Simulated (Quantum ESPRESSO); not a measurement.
# Monolayer CaHI: surface electronic structure, part 3 of 10

Wanted: the bands by layer, the work function or ionisation potential, and valence spectra of monolayer CaHI.

Quantum ESPRESSO 7.5; DFT, PBEsol, plane waves, ultrasoft GBRV pseudopotentials, scalar-relativistic (the session's first sound run).

So far, gap on the k-mesh (eV): step 2 (the crystal that the slab is cut from) 3.22.

## 4. Self-consistent run

The self-consistent run comes first.

scf.in

```
&control
  calculation = 'scf'
  prefix = 'pes'
  outdir = './tmp'
  pseudo_dir = './pp'
  tprnfor = .true.
/
&system
  ibrav = 0
  nat = 6
  ntyp = 3
  ecutwfc = 40.0
  ecutrho = 200.0
  occupations = 'smearing'
  nbnd = 27
  smearing = 'fd'
  degauss = 0.00147
/
&electrons
  conv_thr = 3.6e-08
  mixing_beta = 0.3
  electron_maxstep = 120
  mixing_mode = 'local-TF'
/
ATOMIC_SPECIES
I 126.9045 i_pbesol_v1.uspp.F.UPF
Ca 40.0780 ca_pbesol_v1.uspp.F.UPF
H 1.0080 h_pbesol_v1.4.uspp.F.UPF
CELL_PARAMETERS angstrom
 3.917531660 0.000000000 0.000000000
 0.000000000 3.917531660 0.000000000
 0.000000000 0.000000000 20.811650000
ATOMIC_POSITIONS crystal
I 0.500000000 0.000000000 0.631360850
Ca 0.000000000 0.500000000 0.556918770
H 0.500000000 0.500000000 0.500000000
H 0.000000000 0.000000000 0.500000000
Ca 0.500000000 0.000000000 0.443081230
I 0.000000000 0.500000000 0.368639150
K_POINTS automatic
8 8 1 0 0 0
```

Started as:

```sh
$ OMP_NUM_THREADS=1 mpirun -n 4 pw.x -nk 4 -in scf.in > scf.out
```

What it wrote:

```text
[banner, memory and clock lines left out]
Program PWSCF v.7.5 starts

          URL

     Message from routine setup:
     using ibrav=0 with symmetry is DISCOURAGED, use correct ibrav instead

     G-vector sticks info

     bravais-lattice index     =            0
     lattice parameter (alat)  =       7.4031  a.u.
     unit-cell volume          =    2155.4013 (a.u.)^3
     number of atoms/cell      =            6
     number of atomic types    =            3
     number of electrons       =        36.00
     number of Kohn-Sham states=           27
     kinetic-energy cutoff     =      40.0000  Ry
     charge density cutoff     =     200.0000  Ry
     scf convergence threshold =      3.6E-08
     mixing beta               =       0.3000
     number of iterations used =            8  local-TF  mixing
     Exchange-correlation= SLA  PW   PSX  PSC
                           (   1   4  10   8   0   0   0)

     celldm(1)=   7.403062  celldm(2)=   0.000000  celldm(3)=   0.000000
     celldm(4)=   0.000000  celldm(5)=   0.000000  celldm(6)=   0.000000

     crystal axes: (cart. coord. in units of alat)
               a(1) = (   1.000000   0.000000   0.000000 )
               a(2) = (   0.000000   1.000000   0.000000 )
               a(3) = (   0.000000   0.000000   5.312440 )

     reciprocal axes: (cart. coord. in units 2 pi/alat)
               b(1) = (  1.000000  0.000000  0.000000 )
               b(2) = (  0.000000  1.000000  0.000000 )
               b(3) = (  0.000000  0.000000  0.188237 )

     PseudoPot. # 1 for I  read from file:
     ./pp/i_pbesol_v1.uspp.F.UPF
     Pseudo is Ultrasoft + core correction, Zval =  7.0
     Generated by new atomic code, or converted to UPF format
     Using radial grid of  893 points,  6 beta functions with:
                l(1) =   0
                l(2) =   0
                l(3) =   1
                l(4) =   1
                l(5) =   2
                l(6) =   2
     Q(r) pseudized with  8 coefficients,  rinner =    1.500   1.500   1.500
                                                       1.500   1.500

     PseudoPot. # 2 for Ca read from file:
     ./pp/ca_pbesol_v1.uspp.F.UPF
     Pseudo is Ultrasoft + core correction, Zval = 10.0
     Generated by new atomic code, or converted to UPF format
     Using radial grid of  845 points,  6 beta functions with:
                l(1) =   0
                l(2) =   0
                l(3) =   1
                l(4) =   1
                l(5) =   2
                l(6) =   2
     Q(r) pseudized with  8 coefficients,  rinner =    1.500   1.500   1.500
                                                       1.500   1.500

     PseudoPot. # 3 for H  read from file:
     ./pp/h_pbesol_v1.4.uspp.F.UPF
     Pseudo is Ultrasoft, Zval =  1.0
     Generated by new atomic code, or converted to UPF format
     Using radial grid of  615 points,  2 beta functions with:
                l(1) =   0
                l(2) =   0
     Q(r) pseudized with  8 coefficients,  rinner =    0.700

     atomic species   valence    mass     pseudopotential
     I                 7.00   126.90450     I ( 1.00)
     Ca               10.00    40.07800     Ca( 1.00)
     H                 1.00     1.00800     H ( 1.00)

     16 Sym. Ops., with inversion, found ( 8 have fractional translation)

   Cartesian axes

     site n.     atom                  positions (alat units)
         1        I      tau(   1) = (   0.5000000   0.0000000   3.3540663  )
         2        Ca     tau(   2) = (   0.0000000   0.5000000   2.9585973  )
         3        H      tau(   3) = (   0.5000000   0.5000000   2.6562198  )
         4        H      tau(   4) = (   0.0000000   0.0000000   2.6562198  )
         5        Ca     tau(   5) = (   0.5000000   0.0000000   2.3538422  )
         6        I      tau(   6) = (   0.0000000   0.5000000   1.9583732  )

     number of k points=    15  Fermi-Dirac smearing, width (Ry)=  0.0015
                       cart. coord. in units 2pi/alat
        k(    1) = (   0.0000000   0.0000000   0.0000000), wk =   0.0312500
        k(    2) = (   0.0000000   0.1250000   0.0000000), wk =   0.1250000
        k(    3) = (   0.0000000   0.2500000   0.0000000), wk =   0.1250000
        k(    4) = (   0.0000000   0.3750000   0.0000000), wk =   0.1250000
        k(    5) = (   0.0000000  -0.5000000   0.0000000), wk =   0.0625000
        k(    6) = (   0.1250000   0.1250000   0.0000000), wk =   0.1250000
        k(    7) = (   0.1250000   0.2500000   0.0000000), wk =   0.2500000
        k(    8) = (   0.1250000   0.3750000   0.0000000), wk =   0.2500000
        k(    9) = (   0.1250000  -0.5000000   0.0000000), wk =   0.1250000
        k(   10) = (   0.2500000   0.2500000   0.0000000), wk =   0.1250000
        k(   11) = (   0.2500000   0.3750000   0.0000000), wk =   0.2500000
        k(   12) = (   0.2500000  -0.5000000   0.0000000), wk =   0.1250000
        k(   13) = (   0.3750000   0.3750000   0.0000000), wk =   0.1250000
        k(   14) = (   0.3750000  -0.5000000   0.0000000), wk =   0.1250000
        k(   15) = (  -0.5000000  -0.5000000   0.0000000), wk =   0.0312500

     Dense  grid:   103085 G-vectors     FFT dimensions: (  36,  36, 180)

     Smooth grid:    73535 G-vectors     FFT dimensions: (  30,  30, 160)

     Check: negative core charge=   -0.000002

     Initial potential from superposition of free atoms

     starting charge      35.9894, renormalised to      36.0000

     negative rho (up, down):  9.791E-05 0.000E+00
     Starting wfcs are   30 randomized atomic wfcs

     per-process dynamical memory:    80.5 Mb

     Self-consistent Calculation

     iteration #  1     ecut=    40.00 Ry     beta= 0.30
     Davidson diagonalization with overlap
     ethr =  1.00E-02,  avg # of iterations =  2.5

     negative rho (up, down):  1.085E-07 0.000E+00

     total energy              =    -282.81342060 Ry
     estimated scf accuracy    <       0.36955360 Ry

     iteration #  2     ecut=    40.00 Ry     beta= 0.30
     Davidson diagonalization with overlap
     ethr =  1.03E-03,  avg # of iterations =  1.1

     total energy              =    -282.71749905 Ry
     estimated scf accuracy    <       0.28085753 Ry

     iteration #  3     ecut=    40.00 Ry     beta= 0.30
     Davidson diagonalization with overlap
     ethr =  7.80E-04,  avg # of iterations =  2.5

     total energy              =    -282.75402794 Ry
     estimated scf accuracy    <       0.03424198 Ry

     iteration #  4     ecut=    40.00 Ry     beta= 0.30
     Davidson diagonalization with overlap
     ethr =  9.51E-05,  avg # of iterations =  5.9

     total energy              =    -282.74801568 Ry
     estimated scf accuracy    <       0.02630330 Ry

     iteration #  5     ecut=    40.00 Ry     beta= 0.30
     Davidson diagonalization with overlap
     ethr =  7.31E-05,  avg # of iterations =  4.7

     total energy              =    -282.74908206 Ry
     estimated scf accuracy    <       0.00534899 Ry

     iteration #  6     ecut=    40.00 Ry     beta= 0.30
     Davidson diagonalization with overlap
     ethr =  1.49E-05,  avg # of iterations =  6.5

     total energy              =    -282.74878560 Ry
     estimated scf accuracy    <       0.00300973 Ry

     iteration #  7     ecut=    40.00 Ry     beta= 0.30
     Davidson diagonalization with overlap
     ethr =  8.36E-06,  avg # of iterations =  4.7

     negative rho (up, down):  1.810E-07 0.000E+00

     total energy              =    -282.74869101 Ry
     estimated scf accuracy    <       0.00121450 Ry

     iteration #  8     ecut=    40.00 Ry     beta= 0.30
     Davidson diagonalization with overlap
     ethr =  3.37E-06,  avg # of iterations =  3.7

     negative rho (up, down):  5.583E-03 0.000E+00

     total energy              =    -282.74862826 Ry
     estimated scf accuracy    <       0.00097331 Ry

     iteration #  9     ecut=    40.00 Ry     beta= 0.30
     Davidson diagonalization with overlap
     ethr =  2.70E-06,  avg # of iterations =  6.9

     negative rho (up, down):  3.593E-03 0.000E+00

     total energy              =    -282.74863800 Ry
     estimated scf accuracy    <       0.00034548 Ry

     iteration # 10     ecut=    40.00 Ry     beta= 0.30
     Davidson diagonalization with overlap
     ethr =  9.60E-07,  avg # of iterations =  1.9

     negative rho (up, down):  8.415E-04 0.000E+00

     total energy              =    -282.74867951 Ry
     estimated scf accuracy    <       0.00014278 Ry

     iteration # 11     ecut=    40.00 Ry     beta= 0.30
     Davidson diagonalization with overlap
     ethr =  3.97E-07,  avg # of iterations =  4.3

     negative rho (up, down):  2.302E-04 0.000E+00

     total energy              =    -282.74869429 Ry
     estimated scf accuracy    <       0.00001776 Ry

     iteration # 12     ecut=    40.00 Ry     beta= 0.30
     Davidson diagonalization with overlap
     ethr =  4.93E-08,  avg # of iterations =  3.1

     negative rho (up, down):  6.830E-05 0.000E+00

     total energy              =    -282.74869792 Ry
     estimated scf accuracy    <       0.00000236 Ry

     iteration # 13     ecut=    40.00 Ry     beta= 0.30
     Davidson diagonalization with overlap
     ethr =  6.54E-09,  avg # of iterations =  2.7

     negative rho (up, down):  1.243E-04 0.000E+00

     total energy              =    -282.74869794 Ry
     estimated scf accuracy    <       0.00000077 Ry

     iteration # 14     ecut=    40.00 Ry     beta= 0.30
     Davidson diagonalization with overlap
     ethr =  2.13E-09,  avg # of iterations =  2.7

     negative rho (up, down):  1.192E-04 0.000E+00

     total energy              =    -282.74869798 Ry
     estimated scf accuracy    <       0.00000014 Ry

     iteration # 15     ecut=    40.00 Ry     beta= 0.30
     Davidson diagonalization with overlap
     ethr =  3.81E-10,  avg # of iterations =  3.6

     negative rho (up, down):  1.142E-04 0.000E+00

     End of self-consistent calculation

          k = 0.0000 0.0000 0.0000 (  9247 PWs)   bands (ev):

   -40.6315 -40.6051 -21.8546 -21.7249 -21.7174 -21.7174 -21.6477 -21.6477
   -13.3728 -13.3236  -5.7195  -3.6826  -2.5786  -2.0957  -2.0291  -2.0291
    -2.0001  -2.0001   1.8883   2.5280   3.1465   3.1465   3.1688   3.3582
     3.9003   3.9615   4.5675

          k = 0.0000 0.1250 0.0000 (  9243 PWs)   bands (ev):

   -40.6296 -40.6052 -21.8507 -21.7580 -21.7134 -21.7003 -21.6636 -21.6489
   -13.3149 -13.2719  -5.6183  -3.5943  -2.8860  -2.6330  -2.2504  -2.0070
    -1.9732  -1.9604   2.1522   2.4486   2.9141   2.9944   3.5126   3.8346
     3.9269   4.0441   4.6669

          k = 0.0000 0.2500 0.0000 (  9253 PWs)   bands (ev):

   -40.6247 -40.6060 -21.8447 -21.8033 -21.7024 -21.6970 -21.6945 -21.6531
   -13.1695 -13.1411  -5.3677  -3.7841  -3.4504  -3.3761  -2.4923  -1.9927
    -1.9520  -1.9122   2.2943   2.4436   2.8077   3.1380   3.8815   4.0521
     4.2108   4.4133   4.5192

          k = 0.0000 0.3750 0.0000 (  9201 PWs)   bands (ev):

   -40.6184 -40.6083 -21.8491 -21.8409 -21.7158 -21.6997 -21.6877 -21.6609
   -13.0140 -13.0015  -5.1612  -4.6047  -3.8519  -3.2946  -2.6094  -2.1288
    -1.8917  -1.8618   2.3288   2.5491   2.8518   3.5409   3.6731   3.8520
     4.3047   4.6638   5.0149

          k = 0.0000-0.5000 0.0000 (  9190 PWs)   bands (ev):

   -40.6125 -40.6125 -21.8554 -21.8554 -21.7108 -21.7108 -21.6729 -21.6729
   -12.9435 -12.9435  -5.0373  -5.0373  -3.6282  -3.6282  -2.3787  -2.3787
    -1.8548  -1.8548   2.4371   2.4371   3.1821   3.1821   3.8511   3.8512
     4.6051   4.6051   4.9971

          k = 0.1250 0.1250 0.0000 (  9245 PWs)   bands (ev):

   -40.6279 -40.6053 -21.8469 -21.7617 -21.7350 -21.6866 -21.6723 -21.6567
[...]
4.1270   4.2045   4.5559

          k = 0.1250 0.2500 0.0000 (  9227 PWs)   bands (ev):

[...]
4.3708   4.5547   4.6404

          k = 0.1250 0.3750 0.0000 (  9188 PWs)   bands (ev):

[...]
4.4615   4.6443   4.8942

          k = 0.1250-0.5000 0.0000 (  9184 PWs)   bands (ev):

[...]
4.6380   4.6382   5.0573

          k = 0.2500 0.2500 0.0000 (  9209 PWs)   bands (ev):

[...]
4.5951   4.9442   5.1041

          k = 0.2500 0.3750 0.0000 (  9215 PWs)   bands (ev):

[...]
4.3218   5.0019   5.2514

          k = 0.2500-0.5000 0.0000 (  9176 PWs)   bands (ev):

[...]
4.9326   4.9327   5.2385

          k = 0.3750 0.3750 0.0000 (  9182 PWs)   bands (ev):

[...]
-12.7563 -12.7506  -4.2980  -4.0266  -4.0102  -3.9307  -3.5836  -2.9963
    -2.9375  -2.4643   2.3255   2.4902   2.9560   3.7578   4.2273   4.2727
     4.4218   5.0625   5.2301

          k = 0.3750-0.5000 0.0000 (  9168 PWs)   bands (ev):

   -40.6077 -40.6077 -21.8332 -21.8332 -21.7573 -21.7573 -21.7024 -21.7024
   -12.7057 -12.7057  -4.3102  -4.3102  -3.9129  -3.9129  -3.3311  -3.3311
    -2.7156  -2.7156   2.2697   2.2697   3.3298   3.3298   4.4419   4.4419
     4.9880   4.9884   5.1903

          k =-0.5000-0.5000 0.0000 (  9188 PWs)   bands (ev):

   -40.6069 -40.6069 -21.8366 -21.8366 -21.7558 -21.7558 -21.7095 -21.7095
   -12.6611 -12.6611  -4.2049  -4.2049  -4.1410  -4.1410  -3.1323  -3.1323
    -2.9286  -2.9286   2.0657   2.0657   3.5275   3.5275   4.7291   4.7291
     5.1735   5.1735   5.1993

     the Fermi energy is    -0.3339 ev

!    total energy              =    -282.74869803 Ry
     estimated scf accuracy    <       0.00000002 Ry
     smearing contrib. (-TS)   =       0.00000000 Ry
     internal energy E=F+TS    =    -282.74869803 Ry

     The total energy is F=E-TS. E is the sum of the following terms:
     one-electron contribution =    -924.53965350 Ry
     hartree contribution      =     464.71399573 Ry
     xc contribution           =    -120.90724843 Ry
     ewald contribution        =     297.98420818 Ry

     convergence has been achieved in  15 iterations

     negative rho (up, down):  1.142E-04 0.000E+00

     Forces acting on atoms (cartesian axes, Ry/au):

     atom    1 type  1   force =     0.00000000    0.00000000    0.00412029
     atom    2 type  2   force =     0.00000000    0.00000000    0.00067966
     atom    3 type  3   force =     0.00000000    0.00000000    0.00000000
     atom    4 type  3   force =     0.00000000    0.00000000    0.00000000
     atom    5 type  2   force =     0.00000000    0.00000000   -0.00067966
     atom    6 type  1   force =     0.00000000    0.00000000   -0.00412029

     Total force =     0.005906     Total SCF correction =     0.000492

     XML data file, charge density, pseudopotentials, collected wavefunctions

                                        0.00s GPU  (     317 calls)
```

The job ended after 38 s (4 MPI ranks of Arm Neoverse V1, shared host; 2.5 min of CPU time).

This step gave:

```yaml
free_energy: -3846.9920 eV
fermi_energy: -0.3339 eV
```

## 5. Planar potential and vacuum level

pp.x writes the bare plus Hartree potential and average.x takes its planar mean, whose flat part in the vacuum is the vacuum level.

pp.in

```
&inputpp
  prefix = 'pes'
  outdir = './tmp'
  filplot = 'v.dat'
  plot_num = 11
/
```

average.in

```
1
v.dat
1.0
400
3
3.779
```

Started as:

```sh
$ OMP_NUM_THREADS=1 pp.x -in pp.in > pp.out
$ OMP_NUM_THREADS=1 average.x < average.in > average.out
```

What it wrote:

```text
[banner, memory and clock lines left out]
Program POST-PROC v.7.5 starts

          URL

     ./tmp/pes.save/

     IMPORTANT: XC functional enforced from input :
     Exchange-correlation= PBESOL
                           (   1   4  10   8   0   0   0)
     Any further DFT definition will be discarded
     Please, verify this is what you really want

     G-vector sticks info

     Check: negative core charge=   -0.000002

     negative rho (up, down):  1.142E-04 0.000E+00

     Calling punch_plot, plot_num =  11
     Writing data to file  v.dat
     Message from routine chdens:
     namelist plot not found or invalid, exiting
```

It took 2.4 s on 1 MPI rank.

Numbers from this step:

| Property | Result |
| --- | --- |
| ionisation potential, upper face | 6.453 eV |
| upper vacuum level less the lowest empty level (Kohn–Sham affinity) | 2.710 eV |
| ionisation potential, lower face | 6.453 eV |

From the valence-band maximum. The planar mean, electrostatic potential by z:

z (Å), planar mean, electrostatic potential (eV) and a bar from the least value:
```
      0.0        6.5 ##############################
      0.5        6.5 ##############################
      1.0        6.5 ##############################
      1.5        6.5 ##############################
      2.0        6.5 ##############################
      2.5        6.5 ##############################
      3.0        6.5 ##############################
      3.5        6.5 ##############################
      4.0        6.5 ##############################
      4.5        6.4 ##############################
      5.0        6.4 ##############################
      5.5        6.4 ##############################
      6.0        6.1 #############################
      6.5        4.8 ###########################
      7.0       -1.1 #################
      7.5       -9.7 ##
      8.0       -9.0 ###
      8.5       -3.3 #############
      9.0       -6.1 ########
      9.5       -4.9 ##########
     10.0        0.4 ###################
     10.5        0.4 ###################
     11.0       -1.0 #################
     11.5       -6.6 #######
     12.0       -4.5 ###########
     12.5       -4.9 ##########
     13.0      -10.6 
     13.5       -7.0 ######
     14.0        2.1 ######################
     14.5        5.5 ############################
     15.0        6.2 ##############################
     15.5        6.4 ##############################
     16.0        6.4 ##############################
     16.5        6.5 ##############################
     17.0        6.5 ##############################
     17.5        6.5 ##############################
     18.0        6.5 ##############################
     18.5        6.5 ##############################
     19.0        6.5 ##############################
     19.5        6.5 ##############################
     20.0        6.5 ##############################
     20.5        6.5 ##############################
```

[end of part 3 of 10]

[Logs are printed without paths, hosts, clocks, repeated set-up lines and the standing remarks that a program may print on its own settings, such as how far it seeks lower states.]

[Hosts, paths, dates, database ids (printed as entryN), source tags and the programs' standing remarks are cut or masked in the printed files.]

[Maps of the electrostatic potential energy from the unnamed code leave out the sawtooth potential of an applied field or a dipole correction, so their vacuum need not be flat; work functions include it.]
